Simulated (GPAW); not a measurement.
## Quasiparticle gap of LiCl (P6_3mc) in GPAW

Wanted: ground state, empty states, screening and self-energy for LiCl (P6_3mc).

Program: GPAW 26.7.0. Level of theory: LDA and many-body steps on it, plane waves. Results are calculated unless marked as measured.

## Step 1: Starting point

The structure is hexagonal, space group P6_3mc (No. 186). The conventional cell has a = 3.925 Å, b = 3.925 Å, c = 6.357 Å, α = 90.00°, β = 90.00°, γ = 120.00°. Li has 4 Cl at 2.40 Å nearest. Cl has 4 Li at 2.40 Å nearest. Farther neighbours and most contacts between anions are not listed.

Coordinates:

```cif
data_structure
_symmetry_space_group_name_H-M 'P 1'
_symmetry_Int_Tables_number 1
_cell_length_a 3.9249
_cell_length_b 3.9249
_cell_length_c 6.3572
_cell_angle_alpha 90.000
_cell_angle_beta 90.000
_cell_angle_gamma 120.000
_cell_volume 84.81
loop_
_atom_site_label
_atom_site_type_symbol
_atom_site_fract_x
_atom_site_fract_y
_atom_site_fract_z
_atom_site_occupancy
Li1 Li 0.66667 0.33333 0.87602 1
Li2 Li 0.33333 0.66667 0.37602 1
Cl3 Cl 0.66667 0.33333 0.49898 1
Cl4 Cl 0.33333 0.66667 0.99898 1
```

The cell and positions are those that the Materials Project relaxed with its own functionals (PBE, PBE+U or r2SCAN), kept fixed. This is not the form that LiCl usually takes at ambient conditions.

## Step 2: Ground state

This step: GPAW 26.7.0; DFT, LDA, plane waves, PAW.

The ground-state density comes first.

Contents of run.py:

```python
import json
import numpy as np
from gpaw.mpi import world
from ase import Atoms
from gpaw import GPAW, PW, FermiDirac

atoms = Atoms(['Li', 'Li', 'Cl', 'Cl'],
    cell=[[3.9248822083, 0.0000000000, 0.0000000000],
      [-1.9624411042, 3.3990476993, 0.0000000000],
      [0.0000000000, 0.0000000000, 6.3571610000]],
    scaled_positions=[[0.6666666667, 0.3333333333, 0.8760170000],
      [0.3333333333, 0.6666666667, 0.3760170000],
      [0.6666666667, 0.3333333333, 0.4989840000],
      [0.3333333333, 0.6666666667, 0.9989840000]],
    pbc=(True, True, True))
calc = GPAW(mode=PW(600),
    xc='LDA',
    kpts={'size': (6, 6, 4), 'gamma': True},
    occupations=FermiDirac(0.001),
    nbands=-8,
    convergence={'density': 1e-6, 'bands': -3},
    maxiter=100,
    txt='gs.txt')
atoms.calc = calc
res = {'energy': atoms.get_potential_energy()}
kpts = calc.get_ibz_k_points()
res['kpts'] = kpts
res['eigenvalues'] = [calc.get_eigenvalues(kpt=k) for k in range(len(kpts))]
res['n_electrons'] = calc.get_number_of_electrons()
calc.write('gs.gpw')

if world.rank == 0:
    with open('result.json', 'w') as f:
        json.dump(res, f, default=lambda x: x.tolist())
```

Run with:

```sh
mpirun -n 4 gpaw python run.py
```

Numbers of over 12 decimals in the logs are rounded to 6 here.

Log:

```text
__  _  _
 | _ |_)|_||  |
 |__||  | ||/\| - 26.7.0

Input parameters:
  mode=PW(ecut=600.0),
  convergence={'density': 1e-06, 'bands': -3},
  kpts=MonkhorstPack(size=(6, 6, 4), gamma=True),
  maxiter=100,
  nbands=-8,
  occupations=Occupations(name='fermi-dirac', width=0.001, fixmagmom=False),
  xc=XC(name='LDA')
  [... matrices ...]
Diagonalizing LCAO Hamiltonian
Converting LCAO to pw mode

        Cl
            Li

            Cl
        Li

Atoms  # Å, Bohr magnetons
|   | symbol |         x |        y |        z |    initial magnetic moments |
| 0 |     Li |  1.962441 | 1.133016 | 5.568981 | ( 0.0000,  0.0000,  0.0000) |
| 1 |     Li | -0.000000 | 2.266032 | 2.390401 | ( 0.0000,  0.0000,  0.0000) |
| 2 |     Cl |  1.962441 | 1.133016 | 3.172122 | ( 0.0000,  0.0000,  0.0000) |
| 3 |     Cl | -0.000000 | 2.266032 | 6.350702 | ( 0.0000,  0.0000,  0.0000) |

Unit cell  # Å
| periodic |         x |        y |        z |  lengths |     angles |
|      yes |  3.924882 | 0.000000 | 0.000000 | 3.924882 |  90.000000 |
|      yes | -1.962441 | 3.399048 | 0.000000 | 3.924882 |  90.000000 |
|      yes |  0.000000 | 0.000000 | 6.357161 | 6.357161 | 120.000000 |

Number of symmetries: 6
Symmetry operations  # r_c * U_cc + t_c -> r_c
|   | kind |            matrix            |
| 0 |  σ   |  1, 1, 0,  0,-1, 0,  0, 0, 1 |
| 1 |  E   |  1, 0, 0,  0, 1, 0,  0, 0, 1 |
| 2 |  C3  |  0, 1, 0, -1,-1, 0,  0, 0, 1 |
| 3 |  σ   |  0,-1, 0, -1, 0, 0,  0, 0, 1 |
| 4 |  σ   | -1, 0, 0,  1, 1, 0,  0, 0, 1 |
| 5 |  C3  | -1,-1, 0,  1, 0, 0,  0, 0, 1 |

BZ-sampling:
  Number of BZ points: 144
  Number of IBZ points: 24

  Monkhorst-Pack size: [6, 6, 4]
  Monkhorst-Pack shift: [0.083333, 0.083333, 0.125]

K-points  # in reciprocal-cell coordinates
|     |                                coordinates |     weight |
|   0 | (  0.00000000,   0.00000000,   0.00000000) | 0.00694444 |
|   1 | (  0.00000000,   0.00000000,   0.25000000) | 0.01388889 |
|   2 | (  0.00000000,   0.00000000,   0.50000000) | 0.00694444 |
|   3 | (  0.16666667,   0.00000000,  -0.25000000) | 0.04166667 |
|   4 | (  0.16666667,   0.00000000,   0.00000000) | 0.04166667 |
|   5 | (  0.16666667,   0.00000000,   0.25000000) | 0.04166667 |
|   6 | (  0.16666667,   0.00000000,   0.50000000) | 0.04166667 |
|   7 | (  0.33333333,  -0.16666667,   0.00000000) | 0.04166667 |
|   8 | (  0.33333333,  -0.16666667,   0.25000000) | 0.08333333 |
|   9 | (  0.33333333,  -0.16666667,   0.50000000) | 0.04166667 |
| ... |                                            |            |
|  23 | (  0.50000000,   0.50000000,   0.50000000) | 0.02083333 |

Plane wave coefficients: 2850
Cutoff: 600.0 eV

Spin-components: 1 (collinear spins)
Bands:           16
Projectors:      16
Spin-degeneracy: 2
Datatype:        complex128

  Storage: CPU
  Wave functions: 17_221_632 bytes (4_305_408 per core)
  Projectors: 22_603_392 bytes (5_650_848 per core)
  [... matrices ...]
Parallelization:
  kpt:    4
  domain: 1
  band:   1

Density:
  Valence electrons: 16.0
  Components: 1
  Grid points: [24 24 36]
  Charge: 0.0  # |e|

Potential:
  Grid points: [24 24 36]

species:
  Li:
    name:    Lithium
    Z:       3.0
    valence: 1
    core:    2
    charge:  0.0  # [|e|]
    compensation charges:
      type: gauss
      rc: 0.33  # [Å]
      lmax: 2
    cutoffs:
      filter: 1.91  # [Å]
      core: 2.55  # [Å]
    projectors
    | kind |    occ | energy [eV] | rcut [Å] |
    |   2s |  1.000 |      -2.874 |    1.058 |
    |   2p |  0.000 |      -1.126 |    1.058 |
    |    s |        |      24.338 |    1.058 |

    Using partial waves for Li as LCAO basis

  Cl:
    name:    Chlorine
    Z:       17.0
    valence: 7
    core:    10
    charge:  0.0  # [|e|]
    compensation charges:
      type: gauss
      rc: 0.25  # [Å]
      lmax: 2
    cutoffs:
      filter: 1.40  # [Å]
      core: 1.49  # [Å]
    projectors
    | kind |    occ | energy [eV] | rcut [Å] |
    |   3s |  2.000 |     -20.688 |    0.794 |
    |   3p |  5.000 |      -8.701 |    0.794 |
    |    s |        |       6.523 |    0.794 |
    |    p |        |      18.511 |    0.794 |
    |    d |        |       0.000 |    0.794 |

    Using partial waves for Cl as LCAO basis

Reference energy: -25437.476858  # eV

eigensolver:
  PPCG
  Converge bands: -3
  niter=2

density mixing:
  MSR1-Mixer
  Pratt-step length: 0.05
  Maximum mixing coefficient: 0.75
  Old densities: 10
  SVD Regularization: 0.005
  Good broyden scale: 1.0
  Trust region scale: 1.0
  Backstep threshold: 4.0
  History deletion threshold: 6.0
  Fourier metric: weight=20.0, sigma=0.015

occupation numbers:
  Fermi-Dirac:
    width: 0.0010  # eV

poisson solver:
  ecut: 4800.0  # eV

xc functional:
  name: None

Initialization done in: 0.976 s

convergence criteria:
- Maximum integral of absolute [dens]ity change: 1e-06 electrons / valence electron
- Maximum [total energy] change in last 3 cyles: 0.0005 eV / valence electron
- Maximum integral of absolute [eigenst]ate change: 4e-08 eV^2 / valence electron
maximum number of iterations: 100

SCF iterations
|iter     |     time |      energy | eigst |  dens |
|iter:   1|  |  -15.969803 | +0.84 |       |
|iter:   2|  |  -15.956607 | -0.42 | -1.17 |
|iter:   3|  |  -15.884802 | -1.49 | -1.19 |
|iter:   4|  |  -15.884650 | -2.35 | -1.81 |
|iter:   5|  |  -15.884688c| -3.32 | -2.39 |
|iter:   6|  |  -15.884688c| -4.03 | -3.70 |
|iter:   7|  |  -15.884689c| -4.90 | -4.24 |
|iter:   8|  |  -15.884689c| -5.64 | -4.73 |
|iter:   9|  |  -15.884689c| -6.45 | -5.59 |
|iter:  10|  |  -15.884689c| -7.03 | -5.92 |
|iter:  11|  |  -15.884689c| -7.55c| -6.77c|

Converged in 11 steps
SCF loop duration: 5.250 s (0.477 s/step)
Energy contributions relative to reference atoms: (reference = -25437.476858)
  [... matrices ...]
Energy contributions:
  Kinetic:          13.772191
  Coulomb:         -15.343735
  Zero:              0.068013
  External:          0.000000
  Xc:              -14.381158
  Entropy:          -0.000000
  Spinorbit:         0.000000
  ----------------------------
  Free energy:     -15.884689
  Extrapolated:    -15.884689

dipole moment: (0.000005, 0.000009, 24.952413)  # |e|*Ang

Fermi level: 1.013
Eigenvalues  # (at kpt = [0.000, 0.000, 0.000])
| band index |      eig [eV] | occ [0-2] |
|          0 |       -14.046 |     2.000 |
|          1 |       -13.749 |     2.000 |
|          2 |        -3.469 |     2.000 |
|          3 |        -1.753 |     2.000 |
|          4 |        -1.753 |     2.000 |
|          5 |        -1.437 |     2.000 |
|          6 |        -1.437 |     2.000 |
|          7 |        -1.419 |     2.000 |
|          8 |         4.091 |     0.000 |
|          9 |         6.379 |     0.000 |
|         10 |         8.230 |     0.000 |
|         11 |         8.230 |     0.000 |
|         12 |         8.570 |     0.000 |
|         13 |         8.997 |     0.000 |
|         14 |         9.149 |     0.000 |
|         15 |         9.149 |     0.000 |

Gap: 5.510 eV
Transition (v -> c):
  (s=0, k=0, n=7, [0.00, 0.00, 0.00]) -> (s=0, k=0, n=8, [0.00, 0.00, 0.00])
No difference between direct/indirect transitions
# Writing to gs.gpw (mode='')
  [... matrices ...]
```

It took 8.2 s on 4 MPI ranks of Arm Neoverse V1, shared host; peak memory 0.68 GiB; 32 s of CPU time.

Numbers from this step:

```yaml
total_energy: -15.88 eV
gap: 5.510 eV
k_of_the_valence_top: 0, 0, 0
k_of_the_conduction_bottom: 0, 0, 0
least_direct_gap: 5.510 eV
```

The gap is direct, at Γ.

## Step 3: Bands along the symmetry lines

Levels along a band path, at the cheap level, show where the edges lie and whether the meshes to come will hold them.

Contents of run.py:

```python
import json
import numpy as np
from gpaw.mpi import world
from gpaw import GPAW

path = [[0.000000, 0.000000, 0.000000],
    [0.062500, 0.000000, 0.000000],
    [0.125000, 0.000000, 0.000000],
    [0.187500, 0.000000, 0.000000],
    [0.250000, 0.000000, 0.000000],
    [0.312500, 0.000000, 0.000000],
    [0.375000, 0.000000, 0.000000],
    [0.437500, 0.000000, 0.000000],
    [0.500000, 0.000000, 0.000000],
    [0.479167, 0.041667, 0.000000],
    [0.458333, 0.083333, 0.000000],
    [0.437500, 0.125000, 0.000000],
    [0.416667, 0.166667, 0.000000],
    [0.395833, 0.208333, 0.000000],
    [0.375000, 0.250000, 0.000000],
    [0.354167, 0.291667, 0.000000],
    [0.333333, 0.333333, 0.000000],
    [0.291667, 0.291667, 0.000000],
    [0.250000, 0.250000, 0.000000],
    [0.208333, 0.208333, 0.000000],
    [0.166667, 0.166667, 0.000000],
    [0.125000, 0.125000, 0.000000],
    [0.083333, 0.083333, 0.000000],
    [0.041667, 0.041667, 0.000000],
    [0.000000, 0.000000, 0.000000],
    [0.000000, 0.000000, 0.062500],
    [0.000000, 0.000000, 0.125000],
    [0.000000, 0.000000, 0.187500],
    [0.000000, 0.000000, 0.250000],
    [0.000000, 0.000000, 0.312500],
    [0.000000, 0.000000, 0.375000],
    [0.000000, 0.000000, 0.437500],
    [0.000000, 0.000000, 0.500000],
    [0.062500, 0.000000, 0.500000],
    [0.125000, 0.000000, 0.500000],
    [0.187500, 0.000000, 0.500000],
    [0.250000, 0.000000, 0.500000],
    [0.312500, 0.000000, 0.500000],
    [0.375000, 0.000000, 0.500000],
    [0.437500, 0.000000, 0.500000],
    [0.500000, 0.000000, 0.500000],
    [0.479167, 0.041667, 0.500000],
    [0.458333, 0.083333, 0.500000],
    [0.437500, 0.125000, 0.500000],
    [0.416667, 0.166667, 0.500000],
    [0.395833, 0.208333, 0.500000],
    [0.375000, 0.250000, 0.500000],
    [0.354167, 0.291667, 0.500000],
    [0.333333, 0.333333, 0.500000],
    [0.291667, 0.291667, 0.500000],
    [0.250000, 0.250000, 0.500000],
    [0.208333, 0.208333, 0.500000],
    [0.166667, 0.166667, 0.500000],
    [0.125000, 0.125000, 0.500000],
    [0.083333, 0.083333, 0.500000],
    [0.041667, 0.041667, 0.500000],
    [0.000000, 0.000000, 0.500000],
    [0.500000, 0.000000, 0.500000],
    [0.500000, 0.000000, 0.437500],
    [0.500000, 0.000000, 0.375000],
    [0.500000, 0.000000, 0.312500],
    [0.500000, 0.000000, 0.250000],
    [0.500000, 0.000000, 0.187500],
    [0.500000, 0.000000, 0.125000],
    [0.500000, 0.000000, 0.062500],
    [0.500000, -0.000000, 0.000000],
    [0.333333, 0.333333, 0.500000],
    [0.333333, 0.333333, 0.437500],
    [0.333333, 0.333333, 0.375000],
    [0.333333, 0.333333, 0.312500],
    [0.333333, 0.333333, 0.250000],
    [0.333333, 0.333333, 0.187500],
    [0.333333, 0.333333, 0.125000],
    [0.333333, 0.333333, 0.062500],
    [0.333333, 0.333333, 0.000000]]
calc = GPAW('gs.gpw').fixed_density(kpts=path,
    symmetry='off',
    nbands=18,
    convergence={'bands': 14},
    txt='bands.txt')
res = {}
kpts = calc.get_ibz_k_points()
res['kpts'] = kpts
res['eigenvalues'] = [calc.get_eigenvalues(kpt=k) for k in range(len(kpts))]
res['n_electrons'] = calc.get_number_of_electrons()

if world.rank == 0:
    with open('result.json', 'w') as f:
        json.dump(res, f, default=lambda x: x.tolist())
```

Run with:

```sh
mpirun -n 4 gpaw python run.py
```

Log:

```text
Diagonalizing LCAO Hamiltonian
Converting LCAO to pw mode
convergence criteria:
- Maximum integral of absolute [eigenst]ate change: 4e-08 eV^2 / valence electron
maximum number of iterations: 100

SCF iterations
|iter     |     time |      energy | eigst |  dens |
|iter:   1|  |             | +0.94 |       |
|iter:   2|  |             | -0.34 |       |
|iter:   3|  |             | -1.41 |       |
[...]
|iter:   8|  |             | -6.45 |       |
|iter:   9|  |             | -7.38 |       |
|iter:  10|  |             | -7.82c|       |
SCF steps: 10
  __  _  _
 | _ |_)|_||  |
 |__||  | ||/\| - 26.7.0

Input parameters:
  mode=PW(ecut=600.0),
  convergence={'bands': 14},
  gpts=array([24, 24, 36]),
  kpts=KPoints(kpts=array([[ 0.      ,  0.      ,  0.      ],
         [ 0.0625  ,  0.      ,  0.      ],
         [ 0.125   ,  0.      ,  0.      ],
         [ 0.1875  ,  0.      ,  0.      ],
[...]
[ 0.479167,  0.041667,  0.      ],
         [ 0.458333,  0.083333,  0.      ],
[...]
[ 0.416667,  0.166667,  0.      ],
[...]
[ 0.5     ,  0.      ,  0.0625  ],
         [ 0.5     , -0.      ,  0.      ],
[...]
[ 0.333333,  0.333333,  0.125   ],
         [ 0.333333,  0.333333,  0.0625  ],
         [ 0.333333,  0.333333,  0.      ]])),
  maxiter=100,
  nbands=18,
  occupations=Occupations(name='fermi-dirac', width=0.001, fixmagmom=False),
  parallel={},
  symmetry=Symmetry(point_group=False, time_reversal=False),
  xc=XC(name='LDA')
  [... matrices ...]
timing:  # [seconds]
  Total: 0.030  # ━━━━━━━━━━━━━━━━━━━━━━━━━━━━━━━━━━━━━━━━━━━━━━━━━━━━━━━━━━━
```

Wall time 17 s (4 MPI ranks); peak memory 0.8 GiB; 68 s of CPU time.

Numbers from this step:

| Item | Value |
| --- | --- |
| gap | 5.510 eV |
| k of the valence top | 0, 0, 0 |
| k of the conduction bottom | 0, 0, 0 |
| least direct gap | 5.510 eV |

The gap is 5.510 eV, as in the run before at this level.

Electronic bands along the path, in eV, zero at the top of the highest filled band; v1 is the highest filled band, c1 the lowest empty one:

```tsv
point	v4	v3	v2	v1	c1	c2	c3	c4
Γ	-0.33	-0.02	-0.02	0.00	5.51	7.80	9.65	9.65
halfway	-0.80	-0.62	-0.18	-0.16	6.64	8.53	8.85	9.86
M	-1.13	-0.86	-0.58	-0.30	7.44	7.60	8.70	9.94
halfway	-1.16	-0.94	-0.66	-0.55	7.49	8.24	8.83	9.97
K	-1.20	-0.95	-0.80	-0.80	7.35	9.02	9.60	9.60
halfway	-1.05	-0.59	-0.33	-0.24	7.00	8.45	9.29	9.32
Γ	-0.33	-0.02	-0.02	0.00	5.51	7.80	9.65	9.65
halfway	-0.29	-0.29	-0.07	-0.07	5.93	7.55	9.67	9.67
A	-0.18	-0.18	-0.18	-0.18	6.82	6.82	9.82	9.82
halfway	-0.58	-0.58	-0.40	-0.40	7.19	7.19	9.43	9.43
L	-0.60	-0.60	-0.58	-0.58	7.00	7.00	9.56	9.56
halfway	-0.98	-0.98	-0.45	-0.45	7.47	7.47	9.38	9.38
H	-1.40	-1.40	-0.41	-0.41	8.33	8.33	8.46	8.46
halfway	-0.68	-0.68	-0.44	-0.44	7.37	7.37	9.33	9.33
A	-0.18	-0.18	-0.18	-0.18	6.82	6.82	9.82	9.82
jump to L	-0.60	-0.60	-0.58	-0.58	7.00	7.00	9.56	9.56
halfway	-0.92	-0.79	-0.49	-0.39	7.01	7.43	9.52	9.58
M	-1.13	-0.86	-0.58	-0.30	7.44	7.60	8.70	9.94
jump to H	-1.40	-1.40	-0.41	-0.41	8.33	8.33	8.46	8.46
halfway	-1.38	-1.09	-0.57	-0.57	7.71	8.81	8.81	8.93
K	-1.20	-0.95	-0.80	-0.80	7.35	9.02	9.60	9.60
```

## Step 4: Empty states on the mesh, 3×3×2 mesh, 399 bands

The sums over transitions need many empty states on a uniform mesh; this step solves for them.

Contents of run.py:

```python
import json
import numpy as np
from gpaw.mpi import world
from gpaw import GPAW

calc = GPAW('gs.gpw').fixed_density(kpts={'size': (3, 3, 2), 'gamma': True},
    parallel={'domain': 1, 'band': 1},
    txt='nscf.txt')
calc.diagonalize_full_hamiltonian(nbands=399)
calc.write('full.gpw', mode='all')
res = {}
kpts = calc.get_ibz_k_points()
res['kpts'] = kpts
res['eigenvalues'] = [calc.get_eigenvalues(kpt=k) for k in range(len(kpts))]
res['n_electrons'] = calc.get_number_of_electrons()

if world.rank == 0:
    with open('result.json', 'w') as f:
        json.dump(res, f, default=lambda x: x.tolist())
```

Run with:

```sh
mpirun -n 4 gpaw python run.py
```

Log:

```text
Diagonalizing LCAO Hamiltonian
Converting LCAO to pw mode
convergence criteria:
- Maximum integral of absolute [eigenst]ate change: 4e-08 eV^2 / valence electron
maximum number of iterations: 100

SCF iterations
|iter     |     time |      energy | eigst |  dens |
|iter:   1|  |             | +0.81 |       |
|iter:   2|  |             | -0.45 |       |
|iter:   3|  |             | -1.50 |       |
[...]
|iter:  11|  |             | -6.80 |       |
|iter:  12|  |             | -7.29 |       |
|iter:  13|  |             | -8.45c|       |
SCF steps: 13
  __  _  _
 | _ |_)|_||  |
 |__||  | ||/\| - 26.7.0

Input parameters:
  mode=PW(ecut=600.0),
  convergence={'density': 1e-06, 'bands': -3},
  gpts=array([24, 24, 36]),
  kpts=MonkhorstPack(size=(3, 3, 2), gamma=True),
  maxiter=100,
  nbands=16,
  occupations=Occupations(name='fermi-dirac', width=0.001, fixmagmom=False),
  parallel={'domain': 1, 'band': 1},
  xc=XC(name='LDA')
Matrix size: 2803x2803
# Writing to full.gpw (mode='all')
  [... matrices ...]

timing:  # [seconds]
  Total: 42.771  # ━━━━━━━━━━━━━━━━━━━━━━━━━━━━━━━━━━━━━━━━━━━━━━━━━━━━━━━━━━
```

It took 47 s on 4 MPI ranks; peak memory 2.7 GiB.

This step gave:

| Property | Result |
| --- | --- |
| gap | 5.510 eV |
| k of the valence top | 0, 0, 0 |
| k of the conduction bottom | 0, 0, 0 |
| least direct gap | 5.510 eV |
| k points computed | 6 |
| lowest point of the top converged band, above the valence top | 156.1028 eV |

On this mesh the gap is 5.510 eV.

(Continued in part 2 of 2.)

[Paths, hosts, dates, memory and timing lines, banners, echoed tables and standing remarks are left out of the program output.]

[Logs are printed without paths, hosts, clocks, repeated set-up lines and the standing remarks that a program may print on its own settings, such as how far it seeks lower states.]

[Runs of the session that timed out or met a known fault of the program may be left out.]

[Hosts, paths, dates, database ids (printed as entryN), source tags and the programs' standing remarks are cut or masked in the printed files.]
